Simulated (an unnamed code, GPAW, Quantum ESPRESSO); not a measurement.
# Bands by layer and vacuum level of the (111) face of fcc Al (9-atom slab), part 4 of 8

Aim: the bands that angle-resolved photoemission would see on the (111) face of fcc Al (9-atom slab), and the vacuum level.

From the literature, measured:
- Work function, clean Al(111): 4.24 eV (quoted literature experimental value). Quoted in “Microstructure, Corrosion and Mechanical Properties of TiC Particles/Al-5Mg Composite Fillers for Tungsten Arc Welding of 5083 Aluminum Alloy”, 2019, pmc:6766326.

unnamed code, Quantum ESPRESSO 7.5 and GPAW 26.7.0; DFT, PBE, plane-wave PAW, default files, scalar-relativistic (the session's first sound run).

So far, work function, upper face (eV): step 3 (relaxation) 4.04; step 4 (layer-resolved bands, DOS and potential) 4.08; step 5 (core holes) 4.07.

## (6) The same cell in Quantum ESPRESSO

This step: DFT, PBE, plane waves, ultrasoft GBRV pseudopotentials, scalar-relativistic (Quantum ESPRESSO 7.5).

System of this step: Al. The cell holds 9 atoms: 9 Al. Cell: a = 2.864 Å, b = 2.864 Å, c = 34.704 Å, α = 90.0°, β = 90.0°, γ = 60.0°. It derives from Al. How the cell was made: stoichiometric; both faces alike. Regions: L1, 1 atom (1 Al); L2, 1 atom (1 Al); L3, 1 atom (1 Al); mid, 1 atom (1 Al); rest, 5 atoms (5 Al). Vacuum lies along c.

The main run's cell is run in Quantum ESPRESSO, with other potentials, to see which digits hang on the program.

File scf.in:

```
&control
  calculation = 'scf'
  prefix = 'pes'
  outdir = './tmp'
  pseudo_dir = './pp'
  tprnfor = .true.
/
&system
  ibrav = 0
  nat = 9
  ntyp = 1
  ecutwfc = 40.0
  ecutrho = 200.0
  occupations = 'smearing'
  nbnd = 24
  smearing = 'fd'
  degauss = 0.00367
/
&electrons
  conv_thr = 5.4e-08
  mixing_beta = 0.3
  electron_maxstep = 120
  mixing_mode = 'local-TF'
/
ATOMIC_SPECIES
Al 26.9815 al_pbe_v1.uspp.F.UPF
CELL_PARAMETERS angstrom
 2.863506692 0.000000000 0.000000000
 1.431753346 2.479869539 0.000000000
 0.000000000 0.000000000 34.704347389
ATOMIC_POSITIONS crystal
Al -0.000000000 0.000000000 0.767743741
Al 0.333333333 0.333333333 0.700271758
Al 0.666666667 0.666666667 0.634142854
Al 0.000000000 0.000000000 0.567370333
Al 0.333333333 0.333333333 0.500000000
Al 0.666666667 0.666666667 0.432629667
Al 0.000000000 -0.000000000 0.365857145
Al 0.333333333 0.333333333 0.299728242
Al 0.666666667 0.666666667 0.232256259
K_POINTS automatic
18 18 1 0 0 0
```

Command:

```sh
> OMP_NUM_THREADS=1 mpirun -n 4 pw.x -nk 4 -in scf.in > scf.out
```

Output:

```text
Program PWSCF v.7.5 starts

     This program is part of the open-source Quantum ESPRESSO suite
     for quantum simulation of materials; please cite
         "P. Giannozzi et al., J. Phys.:Condens. Matter 21 395502 (2009);
         "P. Giannozzi et al., J. Phys.:Condens. Matter 29 465901 (2017);
         "P. Giannozzi et al., J. Chem. Phys. 152 154105 (2020);
          URL
     in publications or presentations arising from this work. More details at

     Parallel version (MPI & OpenMP), running on       4 processor cores
     Number of MPI processes:                 4
     Threads/MPI process:                     1

     MPI processes distributed on     1 nodes
     9611 MiB available memory on the printing compute node when the environment starts

     Current dimensions of program PWSCF are:
     Max number of different atomic species (ntypx) = 10
     Max number of k-points (npk) =  40000
     Max angular momentum in pseudopotentials (lmaxx) =  4
     Message from routine setup:
     using ibrav=0 with symmetry is DISCOURAGED, use correct ibrav instead

     K-points division:     npool     =       4
     Subspace diagonalization in iterative solution of the eigenvalue problem:
     a serial algorithm will be used

     G-vector sticks info
     --------------------
     sticks:   dense  smooth     PW     G-vecs:    dense   smooth      PW
     Sum         409     313    109                79243    56641   10433

     Using Slab Decomposition

     bravais-lattice index     =            0
     lattice parameter (alat)  =       5.4112  a.u.
     unit-cell volume          =    1663.0585 (a.u.)^3
     number of atoms/cell      =            9
     number of atomic types    =            1
     number of electrons       =        27.00
     number of Kohn-Sham states=           24
     kinetic-energy cutoff     =      40.0000  Ry
     charge density cutoff     =     200.0000  Ry
     scf convergence threshold =      5.4E-08
     mixing beta               =       0.3000
     number of iterations used =            8  local-TF  mixing
     Exchange-correlation= SLA  PW   PBE  PBE
                           (   1   4   3   4   0   0   0)

     celldm(1)=   5.411243  celldm(2)=   0.000000  celldm(3)=   0.000000
     celldm(4)=   0.000000  celldm(5)=   0.000000  celldm(6)=   0.000000

     crystal axes: (cart. coord. in units of alat)
               a(1) = (   1.000000   0.000000   0.000000 )
               a(2) = (   0.500000   0.866025   0.000000 )
               a(3) = (   0.000000   0.000000  12.119527 )

     reciprocal axes: (cart. coord. in units 2 pi/alat)
               b(1) = (  1.000000 -0.577350  0.000000 )
               b(2) = (  0.000000  1.154701  0.000000 )
               b(3) = (  0.000000  0.000000  0.082511 )

     PseudoPot. # 1 for Al read from file:
     ./pp/al_pbe_v1.uspp.F.UPF
     Pseudo is Ultrasoft + core correction, Zval =  3.0
     Generated by new atomic code, or converted to UPF format
     Using radial grid of  893 points,  3 beta functions with:
                l(1) =   0
                l(2) =   1
                l(3) =   2
     Q(r) pseudized with  8 coefficients,  rinner =    0.900   0.900   0.900
                                                       0.900   0.900

     atomic species   valence    mass     pseudopotential
     Al                3.00    26.98150     Al( 1.00)

     12 Sym. Ops., with inversion, found ( 6 have fractional translation)

   Cartesian axes

     site n.     atom                  positions (alat units)
         1        Al     tau(   1) = (   0.0000000   0.0000000   9.3046912  )
         2        Al     tau(   2) = (   0.5000000   0.2886751   8.4869627  )
         3        Al     tau(   3) = (   1.0000000   0.5773503   7.6855116  )
         4        Al     tau(   4) = (   0.0000000   0.0000000   6.8762602  )
         5        Al     tau(   5) = (   0.5000000   0.2886751   6.0597636  )
         6        Al     tau(   6) = (   1.0000000   0.5773503   5.2432670  )
         7        Al     tau(   7) = (   0.0000000   0.0000000   4.4340156  )
         8        Al     tau(   8) = (   0.5000000   0.2886751   3.6325646  )
         9        Al     tau(   9) = (   1.0000000   0.5773503   2.8148361  )

     number of k points=    37  Fermi-Dirac smearing, width (Ry)=  0.0037
                       cart. coord. in units 2pi/alat
        k(    1) = (   0.0000000   0.0000000   0.0000000), wk =   0.0061728
        k(    2) = (   0.0000000   0.0641500   0.0000000), wk =   0.0370370
        k(    3) = (   0.0000000   0.1283001   0.0000000), wk =   0.0370370
        k(    4) = (   0.0000000   0.1924501   0.0000000), wk =   0.0370370
        k(    5) = (   0.0000000   0.2566001   0.0000000), wk =   0.0370370
        k(    6) = (   0.0000000   0.3207501   0.0000000), wk =   0.0370370
        k(    7) = (   0.0000000   0.3849002   0.0000000), wk =   0.0370370
        k(    8) = (   0.0000000   0.4490502   0.0000000), wk =   0.0370370
        k(    9) = (   0.0000000   0.5132002   0.0000000), wk =   0.0370370
        k(   10) = (   0.0000000  -0.5773503   0.0000000), wk =   0.0185185
        k(   11) = (   0.0555556   0.0962250   0.0000000), wk =   0.0370370
        k(   12) = (   0.0555556   0.1603751   0.0000000), wk =   0.0740741
        k(   13) = (   0.0555556   0.2245251   0.0000000), wk =   0.0740741
        k(   14) = (   0.0555556   0.2886751   0.0000000), wk =   0.0740741
        k(   15) = (   0.0555556   0.3528252   0.0000000), wk =   0.0740741
        k(   16) = (   0.0555556   0.4169752   0.0000000), wk =   0.0740741
[...]
k(   30) = (   0.1666667  -0.6094253   0.0000000), wk =   0.0740741
        k(   31) = (   0.2222222   0.3849002   0.0000000), wk =   0.0370370
        k(   32) = (   0.2222222  -0.7056503   0.0000000), wk =   0.0740741
        k(   33) = (   0.2222222  -0.6415003   0.0000000), wk =   0.0740741
        k(   34) = (   0.2222222  -0.5773503   0.0000000), wk =   0.0370370
        k(   35) = (   0.2777778  -0.6735753   0.0000000), wk =   0.0370370
        k(   36) = (   0.2777778  -0.6094253   0.0000000), wk =   0.0740741
        k(   37) = (   0.3333333  -0.5773503   0.0000000), wk =   0.0123457

     Dense  grid:    79243 G-vectors     FFT dimensions: (  27,  27, 300)

     Smooth grid:    56641 G-vectors     FFT dimensions: (  24,  24, 270)

     Initial potential from superposition of free atoms

     starting charge      26.9778, renormalised to      27.0000

[...]

     total energy              =     -60.31777919 Ry
     estimated scf accuracy    <       0.00000223 Ry

     iteration # 14     ecut=    40.00 Ry     beta= 0.30
     Davidson diagonalization with overlap
     ethr =  8.25E-09,  avg # of iterations =  1.8

     negative rho (up, down):  1.831E-04 0.000E+00

     total energy              =     -60.31777892 Ry
     estimated scf accuracy    <       0.00000105 Ry

     iteration # 15     ecut=    40.00 Ry     beta= 0.30
     Davidson diagonalization with overlap
     ethr =  3.90E-09,  avg # of iterations =  1.9

     negative rho (up, down):  1.750E-04 0.000E+00

     total energy              =     -60.31777906 Ry
     estimated scf accuracy    <       0.00000009 Ry

     iteration # 16     ecut=    40.00 Ry     beta= 0.30
     Davidson diagonalization with overlap
     ethr =  3.29E-10,  avg # of iterations =  2.3

     negative rho (up, down):  1.758E-04 0.000E+00

     End of self-consistent calculation

          k = 0.0000 0.0000 0.0000 (  7225 PWs)   bands (ev):

    -7.9016  -7.6933  -7.2683  -6.7245  -6.0494  -5.2447  -4.2970  -3.1714
    -1.9187  -0.7812   0.7071   2.2239   3.7254   5.1781   6.3432   7.1233
     7.2819   8.4964   8.6427  10.3493  10.4697  12.5071  12.5869  13.8727

          k = 0.0000 0.0642 0.0000 (  7243 PWs)   bands (ev):

    -7.8273  -7.6191  -7.1943  -6.6506  -5.9758  -5.1714  -4.2242  -3.0990
    -1.8464  -0.7112   0.7769   2.2928   3.7931   5.2450   6.4122   7.1939
     7.3534   8.5635   8.7080  10.4064  10.5260  12.2271  12.4018  12.5145

          k = 0.0000 0.1283 0.0000 (  7213 PWs)   bands (ev):

    -7.6045  -7.3967  -6.9723  -6.4293  -5.7554  -4.9520  -4.0060  -2.8821
    -1.6299  -0.5012   0.9859   2.4983   3.9944   5.4425   6.6156   7.4017
     7.5651   8.7514   8.8896  10.2169  10.3659  10.4794  10.6537  10.9580

          k = 0.0000 0.1925 0.0000 (  7163 PWs)   bands (ev):

    -7.2340  -7.0266  -6.6030  -6.0611  -5.3886  -4.5870  -3.6431  -2.5217
    -1.2707  -0.1520   1.3319   2.8363   4.3205   5.7502   6.9144   7.6730
     7.8846   8.2509   8.4298   8.6076   9.1355   9.1630   9.4218   9.7832

          k = 0.0000 0.2566 0.0000 (  7139 PWs)   bands (ev):

    -6.7166  -6.5100  -6.0875  -5.5471  -4.8767  -4.0776  -3.1370  -2.0195
    -0.7716   0.3345   1.8087   3.2897   4.7125   5.8355   6.3519   6.5760
     6.7852   7.1974   7.5919   7.8374   8.3039   8.4624   8.6062   9.3876

          k = 0.0000 0.3208 0.0000 (  7113 PWs)   bands (ev):

    -6.0538  -5.8481  -5.4271  -4.8889  -4.2212  -3.4258  -2.4900  -1.3788
[...]
k = 0.0000 0.3849 0.0000 (  7100 PWs)   bands (ev):

[...]
k = 0.0000 0.4491 0.0000 (  7052 PWs)   bands (ev):

[...]
k = 0.0000 0.5132 0.0000 (  7016 PWs)   bands (ev):

[...]
k = 0.0000-0.5774 0.0000 (  7028 PWs)   bands (ev):

[...]
k = 0.0556 0.0962 0.0000 (  7219 PWs)   bands (ev):

[...]
k = 0.0556 0.1604 0.0000 (  7176 PWs)   bands (ev):

[...]
k = 0.0556 0.2245 0.0000 (  7160 PWs)   bands (ev):

[...]
k = 0.0556 0.2887 0.0000 (  7124 PWs)   bands (ev):

[...]
k = 0.0556 0.3528 0.0000 (  7111 PWs)   bands (ev):

[...]
k = 0.0556 0.4170 0.0000 (  7091 PWs)   bands (ev):

[...]
k = 0.0556 0.4811 0.0000 (  7042 PWs)   bands (ev):

[...]
k = 0.0556-0.6094 0.0000 (  7019 PWs)   bands (ev):

[...]
k = 0.1111 0.1925 0.0000 (  7131 PWs)   bands (ev):

[...]
k = 0.1111 0.2566 0.0000 (  7141 PWs)   bands (ev):

[...]
k = 0.1111 0.3208 0.0000 (  7125 PWs)   bands (ev):

[...]
k = 0.1111 0.3849 0.0000 (  7105 PWs)   bands (ev):

[...]
k = 0.1111 0.4491 0.0000 (  7065 PWs)   bands (ev):

[...]
k = 0.1111-0.6415 0.0000 (  7061 PWs)   bands (ev):

[...]
k = 0.1111-0.5774 0.0000 (  7056 PWs)   bands (ev):

[...]
k = 0.1667 0.2887 0.0000 (  7119 PWs)   bands (ev):

[...]
k = 0.1667 0.3528 0.0000 (  7120 PWs)   bands (ev):

[...]
k = 0.1667 0.4170 0.0000 (  7088 PWs)   bands (ev):

[...]
k = 0.1667-0.6736 0.0000 (  7080 PWs)   bands (ev):

[...]
k = 0.1667-0.6094 0.0000 (  7072 PWs)   bands (ev):

[...]
k = 0.2222 0.3849 0.0000 (  7105 PWs)   bands (ev):

[...]
k = 0.2222-0.7057 0.0000 (  7099 PWs)   bands (ev):

[...]
k = 0.2222-0.6415 0.0000 (  7087 PWs)   bands (ev):

[...]
k = 0.2222-0.5774 0.0000 (  7090 PWs)   bands (ev):

[...]
k = 0.2778-0.6736 0.0000 (  7102 PWs)   bands (ev):

[...]
1.4053   1.5330   1.5673   1.7816   1.9266   1.9906   2.3947   2.6852
     3.0928   3.2960   3.8109   3.9292   4.3122   4.6017   4.9834   5.2748

          k = 0.2778-0.6094 0.0000 (  7083 PWs)   bands (ev):

    -1.2822  -1.0866  -0.6837  -0.1817  -0.0157   0.1800   0.4524   0.5883
     1.0292   1.1543   1.2568   1.4410   1.5746   1.8208   2.0409   2.2983
     2.6415   2.8173   3.5510   3.8635   4.2050   4.7864   4.8424   4.9723

          k = 0.3333-0.5774 0.0000 (  7080 PWs)   bands (ev):

    -0.0883  -0.0829  -0.0829   0.0976   0.1048   0.1048   0.4558   0.4558
     0.6050   0.9415   1.0522   1.0522   1.4598   1.6397   1.6397   1.9218
     2.5354   2.5354   3.7357   3.7357   3.9308   4.6706   4.6706   4.8168

     the Fermi energy is     3.1624 ev

!    total energy              =     -60.31777908 Ry
     estimated scf accuracy    <       0.00000003 Ry
     smearing contrib. (-TS)   =      -0.00204528 Ry
     internal energy E=F+TS    =     -60.31573380 Ry

     The total energy is F=E-TS. E is the sum of the following terms:
     one-electron contribution =    -600.49249467 Ry
     hartree contribution      =     309.05290605 Ry
     xc contribution           =     -38.47740702 Ry
     ewald contribution        =     269.60126184 Ry

     convergence has been achieved in  16 iterations

     negative rho (up, down):  1.758E-04 0.000E+00

     Forces acting on atoms (cartesian axes, Ry/au):

     atom    1 type  1   force =     0.00000000    0.00000000    0.00094073
     atom    2 type  1   force =    -0.00000000   -0.00000000    0.00133791
     atom    3 type  1   force =    -0.00000000    0.00000000   -0.00063217
     atom    4 type  1   force =    -0.00000000   -0.00000000   -0.00244542
     atom    5 type  1   force =    -0.00000000    0.00000000    0.00000000
     atom    6 type  1   force =     0.00000000    0.00000000    0.00244542
     atom    7 type  1   force =     0.00000000    0.00000000    0.00063217
     atom    8 type  1   force =     0.00000000    0.00000000   -0.00133791
     atom    9 type  1   force =     0.00000000    0.00000000   -0.00094073

     Total force =     0.004256     Total SCF correction =     0.000286

     XML data file, charge density, pseudopotentials, collected wavefunctions

     Called by init_run:

     Called by electrons:

     Called by c_bands:

     Called by *egterg:

     Called by h_psi:

     General routines

     Parallel routines

=------------------------------------------------------------------------------=
   JOB DONE.
=------------------------------------------------------------------------------=
```

Numbers from this step:

```
free energy  : -820.6652 eV
Fermi energy : 3.162 eV
```

## (7) Quantum ESPRESSO: planar potential

pp.x writes the bare plus Hartree potential and average.x takes its planar mean, whose flat part in the vacuum is the vacuum level.

File pp.in:

```
&inputpp
  prefix = 'pes'
  outdir = './tmp'
  filplot = 'v.dat'
  plot_num = 11
/
```

File average.in:

```
1
v.dat
1.0
400
3
3.779
```

Command:

```sh
> OMP_NUM_THREADS=1 pp.x -in pp.in > pp.out
> OMP_NUM_THREADS=1 average.x < average.in > average.out
```

Output:

```text
[banner, memory and clock lines left out]
Program POST-PROC v.7.5 starts

          URL

     ./tmp/pes.save/

     IMPORTANT: XC functional enforced from input :
     Exchange-correlation= PBE
                           (   1   4   3   4   0   0   0)
     Any further DFT definition will be discarded
     Please, verify this is what you really want

     G-vector sticks info

     negative rho (up, down):  1.758E-04 0.000E+00

     Calling punch_plot, plot_num =  11
     Writing data to file  v.dat
     Message from routine chdens:
     namelist plot not found or invalid, exiting
```

This step gave:

```yaml
work_function_upper_face: 4.083 eV
work_function_lower_face: 4.083 eV
```

The planar mean, electrostatic potential oscillates, so the rows of the table below give means over windows of 2.34 Å about each position, cut where the curve ends. Its maxima inside the range that stand out by 2 % of the span (Å: eV): 9.2: -0.446, 11.5: -0.669, 13.9: -0.582, 16.2: -0.480, 18.5: -0.480, 20.8: -0.582, 23.2: -0.669, 25.5: -0.446. Its minima: 8.1: -14.1, 10.4: -14.2, 12.7: -14.2, 15.0: -14.2, 17.4: -14.2, 19.7: -14.2, 22.0: -14.2, 24.3: -14.2, 26.6: -14.1.

From the Fermi level. The planar mean, electrostatic potential by z; means over each step:

```csv
z (Å),"planar mean, electrostatic potential (eV)"
1.17,4.08
3.51,4.08
5.85,3.42
8.19,-6.60
10.53,-6.77
12.87,-6.77
15.21,-6.74
17.55,-6.72
19.89,-6.76
22.23,-6.79
24.57,-6.73
26.91,-6.19
29.25,3.83
31.59,4.08
33.93,4.08
```

(Continued in part 5 of 8.)

[Logs are printed without paths, hosts, clocks, repeated set-up lines and the standing remarks that a program may print on its own settings, such as how far it seeks lower states.]

[Hosts, paths, dates, database ids (printed as entryN), source tags and the programs' standing remarks are cut or masked in the printed files.]

[Maps of the electrostatic potential energy from the unnamed code leave out the sawtooth potential of an applied field or a dipole correction, so their vacuum need not be flat; work functions include it.]
